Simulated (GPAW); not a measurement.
Cs2O (R-3m), treated twice.

It takes space group R-3m (No. 166, trigonal). Conventional cell: a = 4.256 Å, b = 4.256 Å, c = 18.990 Å, α = 90.00°, β = 90.00°, γ = 120.00°. Nearest to Cs lie 3 O at 2.86 Å. Nearest to O lie 6 Cs at 2.86 Å. Farther neighbours and most contacts between anions are not listed.

```cif
data_structure
_symmetry_space_group_name_H-M 'P 1'
_symmetry_Int_Tables_number 1
_cell_length_a 6.7902
_cell_length_b 6.7902
_cell_length_c 6.7902
_cell_angle_alpha 36.528
_cell_angle_beta 36.528
_cell_angle_gamma 36.528
_cell_volume 99.30
loop_
_atom_site_label
_atom_site_type_symbol
_atom_site_fract_x
_atom_site_fract_y
_atom_site_fract_z
_atom_site_occupancy
Cs1 Cs 0.25600 0.25600 0.25600 1
Cs2 Cs 0.74400 0.74400 0.74400 1
O3 O 0.00000 0.00000 0.00000 1
```

The cell and positions come from the Crystallography Open Database and are kept as given unless a step says otherwise. Spin-orbit coupling is left out unless a run names it.

The first (GPAW, G0W0 on LDA, PAW, 4×4×4 mesh, 104 bands, screening to 60 eV, Godby-Needs plasmon pole) moved the gap on the mesh from 0.95 eV to 1.63 eV.

Q: What gap does the second give (GPAW, G0W0 on LDA, PAW, 4×4×4 mesh, 104 bands, screening to 60 eV, full frequency, Hilbert transform)?

1.65 eV, that is +0.02 eV from the first. These two treatments agree here; that need not hold for other pole counts or grids.

These stock PAW sets were not made for GW.

In the G0W0 run levels were corrected at 2 k points alone, so a gap called «on the mesh» is the least over those, and an edge elsewhere would be missed.

Wall times in the study that this comes from, which may hold more runs than are used here (GPAW, LDA, Cs2O, 3 atoms, cutoff 600 eV), all on 4 MPI ranks of Arm Neoverse V1, shared host:

| run | k-mesh | bands | screening cutoff | frequencies | wall time |
| --- | --- | --- | --- | --- | --- |
| SCF | 6×6×6 | – | – | – | 24 s |
| states at fixed density | 4×4×4 | 235 | – | – | 3.8 min |
| G0W0 | 4×4×4 | 104 | 60 eV | plasmon pole | 3 min |
| G0W0 | 4×4×4 | 104 | 60 eV | full frequency | 3.4 min |

Each time is that of one step. Some steps read the files of earlier runs, which need not all be listed here.

[Paths, hosts, dates, memory and timing lines, banners, echoed tables and standing remarks are left out of the program output.]

[Logs are printed without paths, hosts, clocks, repeated set-up lines and the standing remarks that a program may print on its own settings, such as how far it seeks lower states.]

[Runs of the session that timed out or met a known fault of the program may be left out.]

[Hosts, paths, dates, database ids (printed as entryN), source tags and the programs' standing remarks are cut or masked in the printed files.]
